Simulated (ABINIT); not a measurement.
# LiF (P6_3mc): G0W0 in ABINIT against the exchange cutoff, part 2 of 2

Wanted: the cheapest exchange cutoff that holds the gap of LiF (P6_3mc).

ABINIT 10.8.3; LDA and many-body steps on it, plane waves. Known limits of the many-body steps: not at the basis limit; coarse k mesh.

So far. Step 2 (Screening, 3×3×2 mesh, 26 bands, screening to 106.1 eV): Local fields lower ε∞ by 3 %. On a Γ-centred mesh this coarse the value itself is usually too large, while a short band sum pulls it down.

### 5. 14.4 Ha

Level of this step: G0W0 on LDA, plane waves, norm-conserving pseudopotentials (ABINIT).

The self-energy is evaluated for the states that the input lists, and the levels follow from it, in one-shot runs by the linearised quasiparticle equation.

Contents of run.abi:

```
acell 3*1.0 Angstrom
rprim 
  3.060939817494 -0.000000000024 0.000000000000
  -1.530469908727 2.650851641417 0.000000000000
  0.000000000000 0.000000000000 4.807324570000
ntypat 2
znucl 3 9
natom 4
typat 1 1 2 2
xred 
  0.333333333333 0.666666666667 0.381154260000
  0.666666666667 0.333333333333 0.881154260000
  0.333333333333 0.666666666667 0.993843740000
  0.666666666667 0.333333333333 0.493843740000
pp_dirpath "pseudos"
pseudos "Li.upf, F.upf"
ecut 36
ngkpt 3 3 2
nshiftk 1
shiftk 0 0 0
kptopt 1
chksymbreak 0
istwfk *1
occopt 1
irdwfk 1
optdriver 4
nband 26
gwcalctyp 0
ecutsigx 14.4
symsigma 1
nkptgw 1
kptgw 
  0.0000000000 0.0000000000 0.0000000000
bdgw 
  8 12
ecuteps 3.9
irdscr 1
ppmodel 1
indata_prefix "in"
outdata_prefix "out"
tmpdata_prefix "tmp"
```

Launch:

```bash
$ OMP_NUM_THREADS=1 mpirun -n 4 abinit run.abi > log
```

The program printed:

```text
.Version 10.8.3 of ABINIT. v10.8.2 released Aug 2026.

 Symmetries : space group P6_3 m c (#186); Bravais hP (primitive hexag.)
[... echo of the input left out ...]
== DATASET  1 ==================================================================
-   mpi_nproc: 4, omp_nthreads: 1 (-1 if OMP is not activated)

--- !DatasetInfo
iteration_state: {dtset: 1, }
dimensions: {natom: 4, nkpt: 6, mband: 26, nsppol: 1, nspinor: 1, nspden: 1, mpw: 2730, }
cutoff_energies: {ecut:  36.0, pawecutdg:  -1.0, }
[...]
10  -2.751 -22.530 -29.758   4.775   0.823  -0.215 -24.549  -2.020  -4.771
       11   4.878  -9.847  -4.862  -2.193   0.901  -0.110  -7.332   2.516   7.393
       12   9.090 -12.247  -6.533  -2.054   0.885  -0.130  -9.008   3.239  12.329

== END DATASET(S) ==============================================================
================================================================================

 -outvars: echo values of variables after computation  --------
           etotal      0.0000000000E+00
            nband          26
             nkpt           6
          spgroup         186
 [... the other variables as echoed above ...]

 Calculation completed.
```

The job ended after 1.8 s (4 MPI ranks of Arm Neoverse V2, shared host; peak memory 0.09 GiB; 6.8 s of CPU time).

This step gave:

```
G0W0 gap on the points computed              : 12.16 eV
starting gap on the mesh                     : 7.629 eV
k of the valence top                         : 0, 0, 0
k of the conduction bottom                   : 0, 0, 0
least direct G0W0 gap on the computed points : 12.16 eV
```

The gap on the mesh goes from 7.63 eV to 12.16 eV, a correction of +4.54 eV.

### 6. 25.2 Ha

run.abi, as its differences from that of step 5:

```diff
@@ -28,3 +28,3 @@
 gwcalctyp 0
-ecutsigx 14.4
+ecutsigx 25.2
 symsigma 1
```

The program printed:

```text
.Version 10.8.3 of ABINIT. v10.8.2 released Aug 2026.

 Symmetries : space group P6_3 m c (#186); Bravais hP (primitive hexag.)
[... echo of the input left out ...]
== DATASET  1 ==================================================================
-   mpi_nproc: 4, omp_nthreads: 1 (-1 if OMP is not activated)

--- !DatasetInfo
iteration_state: {dtset: 1, }
dimensions: {natom: 4, nkpt: 6, mband: 26, nsppol: 1, nspinor: 1, nspden: 1, mpw: 2730, }
cutoff_energies: {ecut:  36.0, pawecutdg:  -1.0, }
[...]
10  -2.751 -22.530 -30.117   4.775   0.823  -0.215 -24.844  -2.315  -5.066
       11   4.878  -9.847  -4.917  -2.193   0.901  -0.110  -7.381   2.466   7.344
       12   9.090 -12.247  -6.684  -2.054   0.885  -0.130  -9.141   3.105  12.195

== END DATASET(S) ==============================================================
================================================================================

 -outvars: echo values of variables after computation  --------
           etotal      0.0000000000E+00
            nband          26
             nkpt           6
          spgroup         186
 [... the other variables as echoed above ...]

 Calculation completed.
```

The job ended after 1.8 s (4 MPI ranks; peak memory 0.09 GiB; 6.9 s of CPU time).

Numbers from this step:

- G0W0 gap on the points computed: 12.41 eV
- starting gap on the mesh: 7.629 eV
- k of the valence top: 0, 0, 0
- k of the conduction bottom: 0, 0, 0
- least direct G0W0 gap on the computed points: 12.41 eV

Against the run before, the gap moves by +0.246 eV.

### 7. 36 Ha

run.abi, as its differences from that of step 6:

```diff
@@ -28,3 +28,3 @@
 gwcalctyp 0
-ecutsigx 25.2
+ecutsigx 36
 symsigma 1
```

The program printed:

```text
.Version 10.8.3 of ABINIT. v10.8.2 released Aug 2026.

 Symmetries : space group P6_3 m c (#186); Bravais hP (primitive hexag.)
[... echo of the input left out ...]
== DATASET  1 ==================================================================
-   mpi_nproc: 4, omp_nthreads: 1 (-1 if OMP is not activated)

--- !DatasetInfo
iteration_state: {dtset: 1, }
dimensions: {natom: 4, nkpt: 6, mband: 26, nsppol: 1, nspinor: 1, nspden: 1, mpw: 2730, }
cutoff_energies: {ecut:  36.0, pawecutdg:  -1.0, }
[...]
10  -2.751 -22.530 -30.170   4.775   0.823  -0.215 -24.888  -2.359  -5.110
       11   4.878  -9.847  -4.920  -2.193   0.901  -0.110  -7.385   2.463   7.341
       12   9.090 -12.247  -6.707  -2.054   0.885  -0.130  -9.161   3.085  12.175

== END DATASET(S) ==============================================================
================================================================================

 -outvars: echo values of variables after computation  --------
           etotal      0.0000000000E+00
            nband          26
             nkpt           6
          spgroup         186
 [... the other variables as echoed above ...]

 Calculation completed.
```

The job ended after 1.8 s (4 MPI ranks; peak memory 0.09 GiB; 6.9 s of CPU time).

Numbers from this step:

| Item | Value |
| --- | --- |
| G0W0 gap on the points computed | 12.45 eV |
| starting gap on the mesh | 7.629 eV |
| k of the valence top | 0, 0, 0 |
| k of the conduction bottom | 0, 0, 0 |
| least direct G0W0 gap on the computed points | 12.45 eV |

Against the run before, the gap moves by +0.041 eV.

### 8. Side by side

Times are wall times on 4 MPI ranks of Arm Neoverse V2, shared host, good to a factor of about two. A run's time includes the screening step that it read.

```tsv
run	mesh	bands	screening cutoff (eV)	DFT gap (eV)	gap on the mesh (eV)	direct (eV)	ε∞ used	time
3.6 Ha	3×3×2	26	106.1	7.629	10.187	10.187	1.82	4 s
7.2 Ha	3×3×2	26	106.1	7.629	11.422	11.422	1.82	4.1 s
14.4 Ha	3×3×2	26	106.1	7.629	12.164	12.164	1.82	4.1 s
25.2 Ha	3×3×2	26	106.1	7.629	12.410	12.410	1.82	4.1 s
36 Ha	3×3×2	26	106.1	7.629	12.451	12.451	1.82	4.1 s
```

### 9. Outcome

- 3.6 Ha: 10.187 eV
- 7.2 Ha: 11.422 eV
- 14.4 Ha: 12.164 eV
- 25.2 Ha: 12.410 eV
- 36 Ha: 12.451 eV
- known limits: not at the basis limit; coarse k mesh

The setting moved: exchange cutoff. From 3.6 Ha to 36 Ha the gap moves by +2.26 eV. The last step still moves it by +0.041 eV. Bands and screening cutoff are coupled, so a series along one setting does not show full convergence. Below the screening cutoff the correlation part is cut too. Bands and cutoff are finite, so the gap is not at the basis limit. The miss can reach some tenths of an eV and take either sign; the mesh is an error of its own. In the G0W0 runs levels were corrected at 1 k point alone, so a gap called «on the mesh» is the least over those, and an edge elsewhere would be missed. The 3×3×2 mesh is coarse for this cell, which bears on the long-range parts of exchange and screening.

[Paths, hosts, dates, memory and timing lines, banners, echoed tables and standing remarks are left out of the program output.]

[Logs are printed without paths, hosts, clocks, repeated set-up lines and the standing remarks that a program may print on its own settings, such as how far it seeks lower states.]

[Runs of the session that timed out or met a known fault of the program may be left out.]

[Hosts, paths, dates, database ids (printed as entryN), source tags and the programs' standing remarks are cut or masked in the printed files.]

[G0W0 gaps are taken among the corrected bands and points alone; a level outside them can change the order at an edge.]

[Where the unnamed code stands beside ABINIT at settings called matched, ABINIT's density can come from a denser mesh and the files from another edition; pairs whose starting gaps differed by over 0.03 eV were left out, so agreement reads better than it is.]
